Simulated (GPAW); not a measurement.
# Core-hole calculation of the O K edge in CaH2O2 (P3m1)

Wanted: the O K-edge spectrum of CaH2O2 (P3m1), site by site, with its photon-energy scale.

Program: GPAW 26.7.0. Level of theory: X-ray absorption from dipole matrix elements to empty bands, plane-wave PAW LDA. Results are calculated unless marked as measured.

**1. Starting point**

The structure is trigonal, space group P3m1 (No. 156). The conventional cell has a = 3.869 Å, b = 3.869 Å, c = 4.623 Å, α = 90.00°, β = 90.00°, γ = 120.00°. Nearest to Ca lie 3 H at 2.24 Å and 6 O at 2.38 to 2.48 Å. Nearest to O lie 4 H at 0.98 to 2.42 Å and 3 Ca at 2.48 Å. O has 1 H at 0.98 Å and 3 Ca at 2.38 Å nearest. Nearest to H lie 1 O at 0.98 Å. Nearest to H lie 1 O at 0.98 Å and 3 Ca at 2.24 Å. Farther neighbours and most contacts between anions are not listed.

Coordinates:

```cif
data_structure
_symmetry_space_group_name_H-M 'P3m1'
_symmetry_Int_Tables_number 156
_cell_length_a 3.8691
_cell_length_b 3.8691
_cell_length_c 4.6230
_cell_angle_alpha 90.000
_cell_angle_beta 90.000
_cell_angle_gamma 120.000
_cell_volume 59.93
loop_
_atom_site_label
_atom_site_type_symbol
_atom_site_symmetry_multiplicity
_atom_site_Wyckoff_symbol
_atom_site_fract_x
_atom_site_fract_y
_atom_site_fract_z
_atom_site_occupancy
Ca1 Ca 1 a 0.00000 0.00000 0.97502 1
O1 O 1 c 0.66667 0.33333 0.20789 1
O2 O 1 b 0.33333 0.66667 0.79498 1
H1 H 1 c 0.66667 0.33333 0.41913 1
H2 H 1 b 0.33333 0.66667 0.00784 1
```

**2. Ground state of the crystal**

A plain self-consistent run shows whether there is a gap, which decides the set-up of the core-hole run.

scf.py

```python
import numpy as np
from ase import Atoms
from ase.parallel import parprint, paropen
from gpaw import GPAW, PW, FermiDirac, Mixer, MixerDif, setup_paths
from gpaw.test import gen
setup_paths.insert(0, '.')
gen('O', name='nch1s', xcname='LDA', corehole=(1, 0, 0), write_xml=True)
from gpaw.mpi import world
world.barrier()

atoms = Atoms('CaO2H2',
    cell=[[3.86913594, 0, 0],
     [-1.93456797, 3.35077002, 0],
     [0, 0, 4.622977]],
    scaled_positions=[[0, 0, 0.975024],
     [0.66666667, 0.33333333, 0.20789],
     [0.33333333, 0.66666667, 0.794976],
     [0.66666667, 0.33333333, 0.419131],
     [0.33333333, 0.66666667, 0.007838]],
    pbc=True)
atoms.calc = calc = GPAW(legacy_gpaw=True, mode=PW(500), xc='LDA', setups={1: 'nch1s'},
    kpts={'size': (7, 7, 6), 'gamma': True}, occupations=FermiDirac(0.05),
    charge=0, mixer=Mixer(0.1, 5, 50), maxiter=150,
    convergence={'density': 0.0001}, txt='scf.txt')
energy = atoms.get_potential_energy() + calc.get_reference_energy()
ef = calc.get_fermi_level()
out = dict(energy=energy, fermi=ef, forces=atoms.get_forces().tolist())
parprint(f'all-electron energy {energy:.4f} eV, Fermi level {ef:.4f} eV')
ev = np.array([[calc.get_eigenvalues(k, s) for k in range(len(calc.get_ibz_k_points()))] for s in range(calc.get_number_of_spins())])
out['homo'], out['lumo'], out['counts'] = ev[ev < ef].max(), ev[ev > ef].min(), sorted(set((ev < ef).sum((0, 2)).tolist()))
out['filled'] = (ev[:, 0] < ef).sum(1).tolist()
import json
with paropen('out.json', 'w') as f:
    json.dump(out, f)
```

Launch:

```
OMP_NUM_THREADS=1 mpirun -n 4 gpaw python scf.py
```

Numbers of over 12 decimals in the logs are rounded to 6 here.

The program printed:

```text
Input parameters:
  convergence: {density: 0.0001}
  kpts: {gamma: True,
         size: (7, 7, 6)}
  maxiter: 150
  mixer: {backend: pulay,
          beta: 0.1,
          method: separate,
          nmaxold: 5,
          weight: 50}
  mode: {ecut: 500.0,
         name: pw}
  occupations: {fixmagmom: False,
                name: fermi-dirac,
                width: 0.05}
  setups: {1: nch1s}

Initialize ...

[... PAW data sets ...]

Reference energy: -22546.486908  # eV

Spin-paired calculation

[... convergence settings ...]
Symmetries present (total): 2
  [... symmetry matrices ...]

294 k-points: 7 x 7 x 6 Monkhorst-Pack grid + [0.000000,0.000000,1/12]
88 k-points in the irreducible part of the Brillouin zone
       k-points in crystal coordinates                weights
   0:     0.00000000    0.00000000    0.00000000          1/294
   1:     0.00000000    0.00000000    0.16666667          2/294
   2:     0.00000000    0.00000000    0.33333333          2/294
   3:     0.00000000    0.00000000    0.50000000          1/294
   4:     0.00000000    0.14285714   -0.33333333          2/294
   5:     0.00000000    0.14285714   -0.16666667          2/294
   6:     0.00000000    0.14285714    0.00000000          2/294
   7:     0.00000000    0.14285714    0.16666667          2/294
   8:     0.00000000    0.14285714    0.33333333          2/294
   9:     0.00000000    0.14285714    0.50000000          2/294
          ...
  87:     0.42857143    0.42857143    0.50000000          4/294

Wave functions: Plane wave expansion
  Cutoff energy: 500.000 eV
  Number of coefficients (min, max): 1487, 1541
  Pulay-stress correction: 0.000000 eV/Ang^3 (de/decut=0.000000)
  Using FFTW library
  Wavefunction extrapolation:
    Improved wavefunction reuse through dual PAW basis

Occupation numbers: Fermi-Dirac:
  width: 0.0500  # eV

Eigensolver
   Davidson(niter=2)

Densities:
  Coarse grid: 20*20*24 grid
  Fine grid: 40*40*48 grid
  Total Charge: 0.000000

Density mixing:
  Method: separate
  Backend: pulay
  Linear mixing parameter: 0.1
  old densities: 5
  Width of damping distribution: 1.1
  Damping of long wavelength oscillations: 50

[... Hamiltonian set-up ...]
Number of atoms: 5
Number of atomic orbitals: 15
Number of bands in calculation: 15
Number of valence electrons: 24
Bands to converge: occupied

... initialized

Initializing position-dependent things.

Density initialized from atomic densities
Creating initial wave functions:
  15 bands from LCAO basis set

       CaO

             H

         H   O

Atomic positions and initial magnetic moments

Positions:
   0 Ca     0.000000    0.000000    4.507514    ( 0.0000,  0.0000,  0.0000)
   1 O      1.934568    1.116923    0.961071    ( 0.0000,  0.0000,  0.0000)
   2 O     -0.000000    2.233847    3.675156    ( 0.0000,  0.0000,  0.0000)
   3 H      1.934568    1.116923    1.937633    ( 0.0000,  0.0000,  0.0000)
   4 H     -0.000000    2.233847    0.036235    ( 0.0000,  0.0000,  0.0000)

Unit cell:
           periodic     x           y           z      points  spacing
  1. axis:    yes    3.869136    0.000000    0.000000    20     0.1675
  2. axis:    yes   -1.934568    3.350770    0.000000    20     0.1675
  3. axis:    yes    0.000000    0.000000    4.622977    24     0.1926

  Lengths:   3.869136   3.869136   4.622977
  Angles:   90.000000  90.000000 120.000000

Effective grid spacing dv^(1/3) = 0.1841

iter:   1   -31.734021
iter:   2   -30.368173   -0.67  -0.88
iter:   3   -29.085659   -0.70  -0.99
iter:   4   -28.994895   -1.24  -1.26
iter:   5   -28.954150   -2.16  -1.53
iter:   6   -28.951739   -3.41  -2.19
iter:   7   -28.949235c  -3.23  -2.37
iter:   8   -28.950770c  -3.35  -2.75
iter:   9   -28.949759c  -3.15  -2.59
iter:  10   -28.948871c  -4.09  -2.71
iter:  11   -28.948888c  -4.76  -3.24
iter:  12   -28.948874c  -5.98  -3.50
iter:  13   -28.948869c  -6.05  -3.61
iter:  14   -28.948868c  -6.87  -3.65
iter:  15   -28.948866c  -6.75  -3.73
iter:  16   -28.948865c  -7.06  -3.91
iter:  17   -28.948865c  -7.19  -3.99
iter:  18   -28.948865c  -8.38c -4.14c

Converged after 18 iterations.

Dipole moment: (0.050004, -0.028870, 2.378766) |e|*Ang

Energy contributions relative to reference atoms: (reference = -22546.486908)

Kinetic:        +20.067930
Potential:      -19.334943
External:        +0.000000
XC:             -29.130115
Entropy (-ST):   -0.000000
Local:           -0.551738
SIC:             +0.000000
--------------------------
Free energy:    -28.948865
Extrapolated:   -28.948865

Showing only first 2 kpts
 Kpt  Band  Eigenvalues  Occupancy
  0    10      0.32812    2.00000
  0    11      0.32816    2.00000
  0    12      3.84202    0.00000
  0    13      7.37934    0.00000

  1    10      0.29145    2.00000
  1    11      0.29149    2.00000
  1    12      4.21446    0.00000
  1    13      7.51187    0.00000

Fermi level: 1.37685

Gap: 3.514 eV
Transition (v -> c):
  (s=0, k=0, n=11, [0.00, 0.00, 0.00]) -> (s=0, k=0, n=12, [0.00, 0.00, 0.00])
No difference between direct/indirect transitions

Forces in eV/Ang:
  0 Ca    0.00000    0.00002   -0.03644
  1 O     0.00000    0.00024   -0.54081
  2 O     0.00000   -0.00027    0.05323
  3 H     0.00000   -0.00000    0.18020
  4 H     0.00000    0.00001    0.33432
Scalar-relativistic atomic LDA calculation for O (Oxygen, Z=8)
Core hole in 1s state (1s occupation: 2.0)
300 radial gridpoints.
|------------------------------------------------|
|------------------------------------------------|
[... the atom generator's iteration count ...]

Energy contributions:
-------------------------
Kinetic:      +74.266897
XC:            -7.772280
Potential:   -141.018865
-------------------------
Total:        -74.524248

state      eigenvalue         ekin         rmax
-----------------------------------------------
1s^2.0 :   -18.772897    28.821965        0.130
2s^2.0 :    -0.872866     3.204810        0.874
2p^4.0 :    -0.337925     2.553337        0.813
-----------------------------------------------
(units: Bohr and Hartree)

Generating PAW setup
Kinetic energy of the core from tauc = 57.689706
Cutoffs:
rc(s)=1.300
rc(p)=1.130
rc(d)=1.170
rc(vbar)=1.300
rc(comp)=1.260
rc(nct)=1.300

Kinetic energy of the core states: 57.643930
Charge: 0.0
Core electrons: 2.0
Valence electrons: 6.0
Pseudo-core charge: 0.000776
Shape function alpha=6.299
Pseudo-electron charge 5.666261
state    eigenvalue         norm
--------------------------------
2s(2) :    -0.872866     1.079797
*s    :     0.127134
2p(4) :    -0.337925     0.876472
*p    :     0.662075
*d    :     0.000000
--------------------------------

Diagonalizing with gridspacing h=0.050

state   all-electron     PAW
-------------------------------
2s:      -0.872866    -0.873954
2p:      -0.337925    -0.341740
*d:                    0.050276
*f:                    0.077289
-------------------------------
all-electron energy -22575.4358 eV, Fermi level 1.3768 eV
```

Elapsed: 11 s, on 4 MPI ranks of Arm Neoverse V2, shared host; peak memory 0.19 GiB.

The mesh shows a gap of 3.51 eV, so the hole is first treated in a charged cell, without the excited electron.

**3. Spectrum without a core hole, O atom 2**

Without a hole the spectrum is the empty density of states of the right symmetry on the absorber, weighted by matrix elements. It needs only the small cell and serves as the baseline. The data set with a hole of occupation 0 only carries the core orbital.

The absorber has 1 H at 0.98 Å and 3 Ca at 2.48 Å (distorted tetrahedral, site symmetry 3m).

xas.py

```python
import numpy as np
from ase import Atoms
from ase.parallel import parprint, paropen
from gpaw import GPAW, PW, FermiDirac, Mixer, MixerDif, setup_paths
from gpaw.test import gen
setup_paths.insert(0, '.')
gen('O', name='nch1s', xcname='LDA', corehole=(1, 0, 0), write_xml=True)
from gpaw.mpi import world
world.barrier()

atoms = Atoms('CaO2H2',
    cell=[[3.86913594, 0, 0],
     [-1.93456797, 3.35077002, 0],
     [0, 0, 4.622977]],
    scaled_positions=[[0, 0, 0.975024],
     [0.66666667, 0.33333333, 0.20789],
     [0.33333333, 0.66666667, 0.794976],
     [0.66666667, 0.33333333, 0.419131],
     [0.33333333, 0.66666667, 0.007838]],
    pbc=True)
atoms.calc = calc = GPAW(legacy_gpaw=True, mode=PW(500), xc='LDA', setups={1: 'nch1s'},
    kpts={'size': (7, 7, 6), 'gamma': True}, occupations=FermiDirac(0.02),
    charge=0, mixer=Mixer(0.1, 5, 50), maxiter=150,
    convergence={'density': 0.0001}, txt='scf.txt')
energy = atoms.get_potential_energy() + calc.get_reference_energy()
ef = calc.get_fermi_level()
out = dict(energy=energy, fermi=ef, forces=atoms.get_forces().tolist())
parprint(f'all-electron energy {energy:.4f} eV, Fermi level {ef:.4f} eV')
ev = np.array([[calc.get_eigenvalues(k, s) for k in range(len(calc.get_ibz_k_points()))] for s in range(calc.get_number_of_spins())])
out['homo'], out['lumo'], out['counts'] = ev[ev < ef].max(), ev[ev > ef].min(), sorted(set((ev < ef).sum((0, 2)).tolist()))
out['filled'] = (ev[:, 0] < ef).sum(1).tolist()

from ase.units import Ha
from gpaw.xas import dipole_matrix_elements
nb = int(calc.get_number_of_electrons() / 2) + 39
top = nb
nscf = calc.fixed_density(kpts={'size': (7, 7, 5), 'gamma': True},
    convergence={'eigenstates': 1.0}, txt='nscf.txt')
nscf.diagonalize_full_hamiltonian(nbands=nb)
cell = atoms.cell.array
ops = [cell.T @ U.T @ np.linalg.inv(cell.T) for U in nscf.wfs.kd.symmetry.op_scc]
filled = [12]  # bands filled in the ground state, by spin
E = np.arange(-25, 34, 0.1)
fwhm = np.interp(E, [4, 25], [0.9, 3.5])
Y, X, zero, highest = 0, 0, 1e9, 1e9
for spin in range(nscf.get_number_of_spins()):
    wfs = nscf.wfs
    A = dipole_matrix_elements(wfs.setups[1])
    eps = np.zeros((wfs.kd.nibzkpts, nb))
    d = np.zeros((3, A.shape[1], wfs.kd.nibzkpts, nb), complex)
    for kpt in wfs.kpt_u:
        if kpt.s == spin and 1 in kpt.P_ani:
            eps[kpt.k] = kpt.eps_n * Ha
            d[:, :, kpt.k] = (kpt.weight * wfs.nspins / 2) ** 0.5 * np.inner(A, kpt.P_ani[1])
    world.sum(eps)
    world.sum(d)
    T = np.einsum('amkn,bmkn->abkn', d, d.conj()).real
    T = sum(np.einsum('ai,ijkn,bj->abkn', R, T, R) for R in ops) / len(ops)
    empty = np.ones_like(eps, bool) & (np.arange(nb) >= filled[spin])
    zero, highest = min(zero, eps[empty].min()), min(highest, eps[:, top - 1].min())
    lines = [(eps, T, empty)] if spin == 0 else lines + [(eps, T, empty)]
for eps, T, empty in lines:
    f = np.einsum('aakn->akn', T).reshape(3, -1)
    x = eps.ravel() - zero
    w = np.interp(x, E, fwhm) / 2.35482
    g = np.exp(-0.5 * ((E[:, None] - x) / w) ** 2) / (w * (2 * np.pi) ** 0.5)
    Y = Y + (f * empty.ravel()) @ g.T
    X = X + (f * ~empty.ravel()) @ g.T
out.update(E=E.round(2).tolist(), xas=Y.tolist(), xes=X.tolist(), zero=zero, valid=highest - zero, nk=len(eps), nb=nb)
for i in range(0, len(E), 10):
    parprint(f'{E[i]:7.2f}', *(f'{v:10.3e}' for v in Y[:, i]))
import json
with paropen('out.json', 'w') as f:
    json.dump(out, f)
```

Launch:

```
OMP_NUM_THREADS=1 mpirun -n 4 gpaw python xas.py
```

The program printed:

```text
Input parameters:
  convergence: {density: 0.0001}
  kpts: {gamma: True,
         size: (7, 7, 6)}
  maxiter: 150
  mixer: {backend: pulay,
          beta: 0.1,
          method: separate,
          nmaxold: 5,
          weight: 50}
  mode: {ecut: 500.0,
         name: pw}
  occupations: {fixmagmom: False,
                name: fermi-dirac,
                width: 0.02}
  setups: {1: nch1s}

Initialize ...

[...]
*p    :     0.662075
*d    :     0.000000
--------------------------------

Diagonalizing with gridspacing h=0.050

state   all-electron     PAW
-------------------------------
2s:      -0.872866    -0.873954
2p:      -0.337925    -0.341740
*d:                    0.050276
*f:                    0.077289
-------------------------------
all-electron energy -22575.4358 eV, Fermi level 0.9002 eV
[...]
32.00  6.765e-05  6.765e-05  6.871e-05
  33.00  5.715e-05  5.714e-05  8.152e-05
[key lines of the parts left out:]
Converged after 18 iterations.
Dipole moment: (0.050004, -0.028870, 2.378766) |e|*Ang
Free energy:    -28.948865
Fermi level: 0.90024
```

It took 2.9 min on 4 MPI ranks; peak memory 0.44 GiB; 12 min of CPU time.

The O K spectrum, O atom 2, no core hole (energy from the lowest empty level; intensity scaled to a mean of 1 over the first 20 eV; polarised curves are means over the symmetry-equivalent atoms):

| E (eV) | isotropic | ε ⊥ c | ε ∥ c |
| --- | --- | --- | --- |
| -2.0 | 0.00 | 0.00 | 0.00 |
| -1.4 | 0.00 | 0.00 | 0.00 |
| -0.8 | 0.00 | 0.00 | 0.00 |
| -0.2 | 0.01 | 0.01 | 0.02 |
| 0.4 | 0.08 | 0.06 | 0.11 |
| 1.0 | 0.23 | 0.21 | 0.27 |
| 1.6 | 0.51 | 0.48 | 0.57 |
| 2.2 | 1.04 | 0.98 | 1.16 |
| 2.8 | 1.41 | 1.48 | 1.28 |
| 3.4 | 1.12 | 1.29 | 0.79 |
| 4.0 | 0.71 | 0.68 | 0.76 |
| 4.6 | 0.82 | 0.69 | 1.09 |
| 5.2 | 1.76 | 1.85 | 1.58 |
| 5.8 | 2.42 | 2.65 | 1.95 |
| 6.4 | 1.72 | 1.61 | 1.96 |
| 7.0 | 1.20 | 0.88 | 1.86 |
| 7.6 | 1.14 | 0.76 | 1.88 |
| 8.2 | 1.16 | 0.83 | 1.82 |
| 8.8 | 1.08 | 0.82 | 1.59 |
| 9.4 | 1.00 | 0.75 | 1.50 |
| 10.0 | 1.10 | 0.80 | 1.70 |
| 10.6 | 1.22 | 0.90 | 1.85 |
| 11.2 | 1.22 | 0.92 | 1.80 |
| 11.8 | 1.14 | 0.90 | 1.61 |
| 12.4 | 1.01 | 0.87 | 1.27 |
| 13.0 | 0.80 | 0.76 | 0.88 |
| 13.6 | 0.62 | 0.62 | 0.61 |
| 14.2 | 0.55 | 0.56 | 0.54 |
| 14.8 | 0.61 | 0.63 | 0.58 |
| 15.4 | 0.72 | 0.76 | 0.66 |
| 16.0 | 0.83 | 0.86 | 0.77 |
| 16.6 | 0.90 | 0.90 | 0.92 |
| 17.2 | 0.96 | 0.89 | 1.08 |
| 17.8 | 1.00 | 0.88 | 1.25 |
| 18.4 | 1.02 | 0.85 | 1.37 |
| 19.0 | 1.02 | 0.83 | 1.39 |
| 19.6 | 0.98 | 0.81 | 1.33 |
| 20.2 | 0.94 | 0.80 | 1.22 |
| 20.8 | 0.90 | 0.81 | 1.09 |
| 21.4 | 0.87 | 0.83 | 0.97 |
| 22.0 | 0.84 | 0.83 | 0.86 |
| 22.6 | 0.79 | 0.80 | 0.77 |
| 23.2 | 0.73 | 0.74 | 0.70 |
| 23.8 | 0.67 | 0.68 | 0.65 |
| 24.4 | 0.63 | 0.63 | 0.63 |
| 25.0 | 0.61 | 0.61 | 0.62 |
| 25.6 | 0.62 | 0.61 | 0.63 |
| 26.2 | 0.64 | 0.64 | 0.64 |
| 26.8 | 0.67 | 0.68 | 0.63 |
| 27.4 | 0.70 | 0.74 | 0.62 |
| 28.0 | 0.74 | 0.81 | 0.60 |
| 28.6 | 0.78 | 0.88 | 0.57 |
| 29.2 | 0.80 | 0.93 | 0.55 |
| 29.8 | 0.82 | 0.95 | 0.55 |
| 30.4 | 0.81 | 0.93 | 0.57 |
| 31.0 | 0.80 | 0.88 | 0.63 |
| 31.6 | 0.78 | 0.81 | 0.71 |

Main maxima below 24 eV (height): 2.8 eV (1.41), 5.8 eV (2.42), 10.8 eV (1.23) and 18.6 eV (1.03). A K edge sees empty p states on the absorber.

The same matrix elements for filled bands give the O K emission of O atom 2 (ground-state approximation; energy from the lowest empty level, largest value 1):

| E (eV) | emission |
| --- | --- |
| -24.00 | 0.00 |
| -23.25 | 0.00 |
| -22.50 | 0.00 |
| -21.75 | 0.00 |
| -21.00 | 0.00 |
| -20.25 | 0.02 |
| -19.50 | 0.02 |
| -18.75 | 0.00 |
| -18.00 | 0.00 |
| -17.25 | 0.00 |
| -16.50 | 0.00 |
| -15.75 | 0.00 |
| -15.00 | 0.00 |
| -14.25 | 0.00 |
| -13.50 | 0.00 |
| -12.75 | 0.00 |
| -12.00 | 0.00 |
| -11.25 | 0.00 |
| -10.50 | 0.00 |
| -9.75 | 0.00 |
| -9.00 | 0.01 |
| -8.25 | 0.27 |
| -7.50 | 0.40 |
| -6.75 | 0.07 |
| -6.00 | 0.01 |
| -5.25 | 0.28 |
| -4.50 | 0.87 |
| -3.75 | 0.74 |
| -3.00 | 0.06 |
| -2.25 | 0.00 |
| -1.50 | 0.00 |
| -0.75 | 0.00 |
| 0.00 | 0.00 |
| 0.75 | 0.00 |
| 1.50 | 0.00 |
| 2.25 | 0.00 |
| 3.00 | 0.00 |

Emission maxima: -7.8 eV (0.46) and -4.2 eV (1.00).

[end of part 1 of 4]

[Banner, clock and machine lines of the logs are left out without a mark of their own.]

[Logs are printed without paths, hosts, clocks, repeated set-up lines and the standing remarks that a program may print on its own settings, such as how far it seeks lower states.]

[Hosts, paths, dates, database ids (printed as entryN), source tags and the programs' standing remarks are cut or masked in the printed files.]

[Lists of maxima count a maximum above −3 eV only where it reaches 4 % of the highest in the window and stands out from its surroundings by 2 % of it (1.5 % where it reaches 55 %); shoulders and weaker maxima are passed over, and of the rest the first, up to two pre-edge ones and the few strongest are named.]
